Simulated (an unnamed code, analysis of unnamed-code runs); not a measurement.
# Anharmonic shift of the O–H stretch at a boron–hydrogen pair in alpha-quartz

Hydrogen in alpha-quartz can sit beside a boron atom that has replaced silicon, bound to a neighbouring oxygen. Its O–H stretch is an infrared fingerprint of the impurity, but a lattice calculation first delivers a harmonic frequency, whereas the spectrometer sees the anharmonic transition 0 → 1. I want the harmonic frequency and the cubic and quartic constants from four energies along the mode, and then the shift of the fundamental, as a check by hand on a fuller calculation.

## The curve and its levels

I treat the stretch as one oscillator on a straight line along its harmonic eigenvector. Hydrogen is light and its stretch lies far above the lattice bands, so this is a reasonable start, though it drops the coupling to O–H bending and to the lattice. With a mass-weighted coordinate Q, the kinetic energy needs no further mass. I stop the potential at fourth order:

E(Q) = c₁Q + c₂Q² + c₃Q³ + c₄Q⁴

The small linear term takes up any residual force. It cancels in the combinations below, and I leave it out of the level shifts.

The harmonic part gives ħω = ħ√(2c₂), with length unit Q₀² = ħ/ω = ħ²/ħω. The quartic term acts in first order. The cubic term has no diagonal element and first acts in second order, where its effect is of comparable rank. Together they move level n by

ΔEₙ = (3/2)c₄Q₀⁴(n² + n + ½) − (15/4)(c₃²Q₀⁶/ħω)(n² + n + 11/30)

Between n = 0 and n = 1 the quantity n² + n grows by 2, so the fundamental shifts by

δ₄ + δ₃ = 3c₄Q₀⁴ − (15/2)c₃²Q₀⁶/ħω

The energies are HSE06 values for a 72-site supercell, sampled at the zone centre, with the lattice taken from PBE.

| quantity | symbol | value | unit | origin |
| --- | --- | --- | --- | --- |
| step along the normal coordinate | h | 0.070587 | u^½ Å | computed [1] |
| energy at −2h over the minimum | E(−2h) | 0.75745 | eV | computed [1] |
| energy at −h over the minimum | E(−h) | 0.15747 | eV | computed [1] |
| energy at +h over the minimum | E(+h) | 0.11290 | eV | computed [1] |
| energy at +2h over the minimum | E(+2h) | 0.38607 | eV | computed [1] |

[1] Computed: unnamed-code runs, post-processed, one-dimensional Schroedinger equation on a polynomial through HSE06 energies along the local mode.

Constants: ħ = 1.0546×10⁻³⁴ J s; e = 1.6022×10⁻¹⁹ C; u = 1.6605×10⁻²⁷ kg; 0.12398 meV per cm⁻¹.

## Three constants from four energies

Averaging the energies at opposite displacements removes the odd terms:

s₁ = (0.11290 + 0.15747)/2 = 0.13518 eV (final 5 dropped)

s₂ = (0.38607 + 0.75745)/2 = 0.57176 eV

Since s₁ = c₂h² + c₄h⁴ and s₂ = 4c₂h² + 16c₄h⁴, elimination gives

c₄ = (s₂ − 4s₁)/(12h⁴) = (0.57176 − 4 × 0.13518)/(12 × 0.070587⁴) = 104.2 eV/(u² Å⁴)

c₂ = (16s₁ − s₂)/(12h²) = (16 × 0.13518 − 0.57176)/(12 × 0.070587²) = 26.61 eV/(u Å²)

For the odd parts oⱼ = [E(jh) − E(−jh)]/2, the combination o₂ − 2o₁ removes the linear term:

c₃ = (o₂ − 2o₁)/(6h³) = [(0.38607 − 0.75745)/2 − (0.11290 − 0.15747)]/(6 × 0.070587³) = −66.87 eV/(u^3/2 Å³)

The negative sign means that the curve is softer towards positive Q, the side on which the bond stretches.

## From the constants to the fundamental

I first put ħ² into the units of the curve, with 1 Å² = 10⁻²⁰ m²:

ħ²/(u Å²) = (1.0546×10⁻³⁴)²/(1.6605×10⁻²⁷ × 10⁻²⁰ × 1.6022×10⁻¹⁹) = 0.0041804 eV

ħω = √(2 × 26.61 × 0.0041804) = 0.4717 eV

Q₀² = 0.0041804/0.4717 = 0.008862 u Å²

The two shifts are

δ₄ = 3 × 104.2 × 0.008862² = 0.0246 eV

δ₃ = −7.5 × (−66.87)² × 0.008862³/0.4717 = −0.0495 eV

The larger is about a tenth of the quantum, small enough for perturbation theory to be worth trying. In wavenumbers, with 0.12398 meV per cm⁻¹:

harmonic: 10³ × 0.4717/0.12398 = 3805 cm⁻¹

fundamental: 10³ × (0.4717 − 0.0495 + 0.0246)/0.12398 = 3604 cm⁻¹

The anharmonic shift is therefore −201 cm⁻¹.

| quantity | by hand | reference | unit | hand value less reference |
| --- | --- | --- | --- | --- |
| harmonic mode against the finite-displacement force constants | 3805 | 3806 (a) | cm⁻¹ | −1.0 (−0.0 %) |
| fundamental against the one-dimensional Schrödinger equation on a sixth-order fit through all points | 3604 | 3642 (a) | cm⁻¹ | −38 (−1.0 %) |
| fundamental against the measured mode | 3604 | 3595 (b) | cm⁻¹ | +9.0 (+0.3 %) |

(a) Full calculation, as in [1].

(b) Measured: "Structural evolution of water and hydroxyl groups during thermal, mechanical and chemical treatment of high purity natural quartz" (2020, PubMed Central 9055915); diffuse reflectance FTIR with peak fitting; high purity natural quartz sand, Spruce Pine; O-H stretch of B-related OH defect.

## What the comparison says

The harmonic value agrees with the one from finite-displacement force constants. Both rest on HSE06, so this checks the fit near the minimum, not the functional.

The fundamental lies 38 cm⁻¹ below the numerical solution of the one-dimensional Schrödinger equation on a sixth-order fit to the HSE06 energies. That is only 1% of the frequency, but the shift itself is −201 cm⁻¹ by hand against roughly −160 cm⁻¹ in the fuller treatment, too large by about a quarter.

The main cause is the fourth-order cut-off, and a Morse curve lets me size its effect:

D(1 − e^(−aQ))² = Da²[Q² − aQ³ + (7/12)a²Q⁴ − (1/4)a³Q⁵ + …]

My constants give a = −c₃/c₂ ≈ 2.5 u^−½ Å⁻¹. The Morse form then wants c₄/c₂ ≈ 3.7 u⁻¹ Å⁻², and I have 3.9 in the same unit, so the likeness is good. A fifth-order term c₅Q⁵ changes the odd combination to

o₂ − 2o₁ = 6c₃h³ + 30c₅h⁵

My fitted c₃ is thus really c₃ + 5c₅h². The relative excess is 5a²h²/4, about 4%, which makes the cubic shift about 8% too strong and lowers the fundamental by roughly 30 cm⁻¹. The full HSE06 curve, sampled over a wider range, bears this out: fitted to higher order it has a weaker cubic term, and the same perturbation formula then comes close to the numerical solution.

The higher orders of perturbation theory matter much less here. With c₂Q₀² = ħω/2, the true Morse constants give a shift of (7/8 − 15/8)ħωa²Q₀² = −ħωa²Q₀², which is the exact Morse result.

The measured band, at 3595 cm⁻¹, comes from a 2020 study of water and hydroxyl in high purity natural quartz. It was obtained by diffuse reflectance FTIR with peak fitting on Spruce Pine sand, and is assigned to the boron-related O–H stretch. My estimate is only 9 cm⁻¹ higher, but that closeness is partly luck: the fuller solution lies 47 cm⁻¹ above the band, and my fitting error cancels most of that gap. I would use the hand result to recognise an O–H stretch and its large anharmonicity, but not to tell apart defect bands a few tens of cm⁻¹ from each other.

The method itself fails when the hydrogen moves in a double well or along a strongly curved path. Neither a single harmonic starting point nor a straight cut is then adequate.

## The input that limits the result

For the shift, the limiting input is c₃, which enters squared: 1% in c₃ changes δ₃ by 2%, or about 8 cm⁻¹.

For the absolute position, it is the energy scale of the HSE06 curve. If all four energies are multiplied by λ, then c₂, c₃ and c₄ grow as λ, ħω as λ^½, and Q₀² falls as λ^−½. Both δ₄ and δ₃ stay fixed, so only the harmonic quantum moves. A curve 2% too stiff raises the fundamental by 1% of the harmonic value, about 40 cm⁻¹. The fuller calculation's excess over the measured band is of similar size, but the comparison alone cannot tell an error in the energy scale from the effect of the dropped couplings or of the PBE lattice.

Measured cost of this study's runs, whether or not they are used above (unnamed code, cutoff 420 eV), all on 4 threads of Arm Neoverse V1, shared host:

| run | level | formula | atoms | k-mesh | runs | wall time |
| --- | --- | --- | --- | --- | --- | --- |
| cell relaxation | PBE | SiO2 | 9 | 7×7×5 | 1 | 23 s |
| relaxation of atoms | HSE06 | Si23BHO48 | 73 | 1×1×1 | 1 | 29 min |
| phonons of some atoms, from a saved state | HSE06 | Si23BHO48 | 73 | 1×1×1 | 1 | 27 min |
| SCF, from a saved state | HSE06 | Si23BHO48 | 73 | 1×1×1 | 9 | 1.7 to 2 min each |

Each time is that of one step. Some steps read the files of earlier runs, which need not all be listed here.

[Starting structures of one or more of these runs were taken from the Crystallography Open Database.]
